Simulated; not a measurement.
# Collinear magnetic orders of ErB2, part 2 of 2

Does ErB2 prefer parallel or opposed moments?

Plane-wave spin-polarised DFT; first run at PBEsol with U = 6 eV on Er f; each input names its own settings.

So far, largest site moment (μB): step 2 (order 1, typed as ferro +) 2.52; step 3 (order 2, typed as antiferro q=(0,1/2,0) +−) 3.01.

In doubt: a part-filled 4f shell, where there is one, can sit in one of many states (steps 4, 5), so energies may not be the lowest and differences between runs may mislead; couplings from runs with rigid moments are approximate, which bears on exchange couplings and what follows from them; derivatives with an open 4f shell can jump between states (in some of the runs), which bears on exchange couplings and what follows from them.

### 4. Start 3: antiferro q=(0,0,1/2) +−

Level of this step: PBEsol with U = 6 eV on Er f; plane-wave spin-polarised DFT, collinear, default PAW files, self-consistent single point.

The density is converged from the given moments; the state reached depends on that start.

This order needs a doubled cell of 6 atoms.

This run holds the same structure in another cell (b 6.560 → 3.280 Å, c 3.790 → 7.580 Å).

Contents of input.yaml:

```yaml
crystal:
  lattice:
    - [3.28, 0.0, 0.0]
    - [-1.64, 2.8405633244, 0.0]
    - [0.0, 0.0, 7.58]
  atoms:
    - { symbol: Er, position: [0.0, 0.0, 0.0], spin: 3.0 }
    - { symbol: Er, position: [0.0, 0.0, 0.5], spin: -3.0 }
    - { symbol: B, position: [0.3333333333, 0.6666666667, 0.25] }
    - { symbol: B, position: [0.3333333333, 0.6666666667, 0.75] }
    - { symbol: B, position: [0.6666666667, 0.3333333333, 0.25] }
    - { symbol: B, position: [0.6666666667, 0.3333333333, 0.75] }
magnetization:
  spin_polarized: true
kpoints:
  mp_grid: { grid: [12, 12, 5] }
hamiltonian:
  xc: pbesol
  hubbard: { sites: [{ species: Er, l: f, u_eff: 6.0 }] }
scf:
  occupations: { method: fermi_dirac, width: 0.15 }
  lower_state_search: "off"
checkpoint:
  write: ground.run
  compress: false
  write_wavefunctions: false
  write_every: 100000
```

On the command line:

```console
> dft run input.yaml --threads 2 --pin off --max-ram 5120MiB --backend cpu --events-out ev --progress --plain --runs-dir out
```

Numbers of over 12 decimals in the logs are rounded to 6 here.

The log of the run:

```text
[...]
Crystal: 6 atoms, lattice volume = 70.623 Å³
Basis set: ecut = 420 eV, 1417 PW (Γ)
Bands: 38, of which v1, the nominal top of the filled ones, is band 28 counted from 1 (27 counted from 0)
Symmetry: 24 space group operations
[...]
k-points: 57 of 720
[...]
Starting moments: Σ|m| = 6 μB on 2 of 6 sites
[...]
k-point 1 ↑: bands = [... 24 lower, 13.9725, 13.9725, 14.9451, 15.1339, 15.1339, 17.7358, 17.7358, 17.9971, ... 7 higher]
  k-point 2 ↑: bands = [... 24 lower, 14.2455, 14.2455, 14.7922, 14.7922, 16.0390, 17.1774, 17.9970, 18.2047, ... 7 higher]
  k-point 56 ↓: bands = [... 24 lower, 13.5447, 13.5447, 13.9211, 13.9211, 14.4053, 14.4053, 18.7149, 19.0532, ... 7 higher]
Occupation matrices written to <dir>
[key lines of the parts left out:]
SCF converged after 33 iterations (31 of them on 38 bands)
Magnetization: 0.0000 μB (28.0000 up, 28.0000 down)
Free energy (F): -24557.605833 eV
Fermi energy:    14.317535 eV
```

Elapsed: 17 s, on 2 threads of Arm Neoverse V2, shared host; peak memory 0.54 GiB; 33 s of CPU time.

Site moment by atom:

```
atom  site moment (μB)
 Er1              2.51
 Er2             -2.51
  B3              0.00
  B4              0.00
  B5              0.00
  B6              0.00
```

The run ends antiferromagnetic, with moments up to 2.51 μB, 1.10 meV an atom above the first run in free energy.

### 5. Start 4: antiferro q=(0,1/2,1/2) +−

The density is converged from the given moments; the state reached depends on that start.

This order needs a doubled cell of 6 atoms.

This run holds the same structure in another cell (b 3.280 → 6.560 Å, c 7.580 → 5.012 Å, α 90.0 → 49.1°, β 90.0 → 109.1°).

input.yaml, the sections that differ from step 4:

```yaml
crystal:
  lattice:
    - [3.28, 0.0, 0.0]
    - [-3.28, 5.6811266488, 0.0]
    - [-1.64, 2.8405633244, 3.79]
  atoms:
    - { symbol: Er, position: [0.0, 0.0, 0.0], spin: 3.0 }
    - { symbol: Er, position: [0.0, 0.5, 0.0], spin: -3.0 }
    - { symbol: B, position: [0.3333333333, 0.0833333333, 0.5] }
    - { symbol: B, position: [0.3333333333, 0.5833333333, 0.5] }
    - { symbol: B, position: [0.6666666667, 0.9166666666, 0.5] }
    - { symbol: B, position: [0.6666666667, 0.4166666666, 0.5] }
kpoints:
  mp_grid: { grid: [14, 7, 14] }
# magnetization, hamiltonian, scf, checkpoint: as in step 4
```

The log of the run:

```text
[...]
Crystal: 6 atoms, lattice volume = 70.623 Å³
Basis set: ecut = 420 eV, 1393 PW (Γ)
Bands: 38, of which v1, the nominal top of the filled ones, is band 28 counted from 1 (27 counted from 0)
Symmetry: 8 space group operations
[...]
k-points: 228 of 1372
[...]
Starting moments: Σ|m| = 6 μB on 2 of 6 sites
[...]
k-point 1 ↑: bands = [... 24 lower, 12.8765, 13.9495, 13.9554, 14.1155, 14.4918, 16.4311, 16.5007, 16.5475, ... 7 higher]
  k-point 2 ↑: bands = [... 24 lower, 12.8827, 13.9114, 14.0660, 14.0775, 15.2286, 16.4284, 16.5104, 16.5615, ... 7 higher]
  k-point 227 ↓: bands = [... 24 lower, 11.6204, 12.9206, 12.9434, 13.9207, 15.8522, 16.4115, 16.4246, 16.7734, ... 7 higher]
Occupation matrices written to <dir>
[key lines of the parts left out:]
SCF converged after 49 iterations (47 of them on 38 bands)
Magnetization: -0.0044 μB (27.9978 up, 28.0022 down)
Free energy (F): -24559.547938 eV
Fermi energy:    14.682056 eV
```

Elapsed: 3 min, on 2 threads; peak memory 1.3 GiB; 5.9 min of CPU time.

The run ends antiferromagnetic, with moments up to 3.01 μB, 323 meV an atom below the first run in free energy.

### 6. The states side by side

Lowest of the starts tried; no proof of the ground state. Ranking, by row:

```
               typed order        final state  order kept  energy over the lowest (meV an atom)  energy (meV a magnetic atom)  largest moment (μB)  net moment (μB a cell)  atoms
antiferro q=(0,1/2,1/2) +-  antiferromagnetic         yes                                     0                             0                3.008                  -0.004      6
  antiferro q=(0,1/2,0) +-  antiferromagnetic         yes                                 7.255                         21.76                3.009                       0      6
                   ferro +      ferromagnetic         yes                                 322.6                         967.7                2.522                   2.581      3
  antiferro q=(0,0,1/2) +-  antiferromagnetic         yes                                 323.7                         971.1                2.512                       0      6
```

### 7. Against a Heisenberg model

Couplings from a run on the lowest state (rigid moments), the nearest shells, then any above a tenth of the largest J:

```csv
pair,distance (Å),mean J (meV),range within the shell (meV)
Er–Er,3.28,-0.111,0.094
Er–Er,3.79,-0.00488,0
Er–Er,5.01,0.0129,0.023
Er–Er,5.68,0.00286,0.038
Er–Er,6.56,0.0116,0.010
Er–Er,6.83,0.0190,0.0089
Er–Er,7.58,0.00417,0.016
Er–Er,8.26,-0.00368,0
```

With E = −Σ J e·e over ordered pairs, summed pair by pair out to 11.52 Å, the orders cost (meV a magnetic atom):

```
               typed order  self-consistent  from the couplings
antiferro q=(0,1/2,1/2) +-              0.0                 0.0
  antiferro q=(0,1/2,0) +-             21.8                 0.2
                   ferro +            967.7                 0.8
  antiferro q=(0,0,1/2) +-            971.1                 1.5
```

### 8. Results

```yaml
lowest_state_found: antiferromagnetic (typed antiferro q=(0,1/2,1/2) +−)
largest_site_moment_in_that_state: 3.01 μB
net_moment_a_cell_in_that_state: 0 μB
next_state: antiferromagnetic, 21.8 meV a magnetic atom higher
```

Of the runs that finished, the antiferromagnetic state from the start «antiferro q=(0,1/2,1/2) +−» lies lowest, with moments up to 3.01 μB, 22 meV a magnetic atom below the next, another antiferromagnetic state. A coupling run on the lowest state with moments reads a negative rotation (-0.17 meV a cell at q = (0.00, 0.14, 0.21) of its cell, a point of a coarse mesh), so another order, collinear or not, may lie lower; for orders in the ranking the self-consistent energies outweigh this reading. The couplings rank the orders as the self-consistent runs do; the largest miss is 970 meV, on an order at 971 meV.

Caveats: The k meshes of the cells are not all equivalent, which blurs small differences. Only free energies at a smearing of 0.15 eV are compared; with states at the Fermi level the differences shift at zero width. Only 4 distinct end states were reached, which is no proof of the ground state: further patterns and wavevectors are not in the ranking. The cell is a database entry; whether it is the phase that this substance takes at low temperature was not checked, so the results belong to this structure alone. The program's own search for lower states was off in the run that this rests on. The orders lie much further apart than the couplings allow: they ended in unlike orbital states under U, so the ranking is not one of magnetic orders alone and the state may not be the lowest. Open f shells have many stationary orbital fillings and no spin–orbit coupling acts here, so the state need not be the lowest and spin-only moments miss the orbital part.

[Logs and program files are shortened in this print: banners, set-up blocks, solver, clock and traceback lines can be left out without a mark of their own.]

[Logs are printed without paths, hosts, clocks, repeated set-up lines and the standing remarks that a program may print on its own settings, such as how far it seeks lower states.]

[Hosts, paths, dates, database ids (printed as entryN), source tags and the programs' standing remarks are cut or masked in the printed files.]

[Where a cell is said to come from a database of computed structures, the database is the Materials Project.]
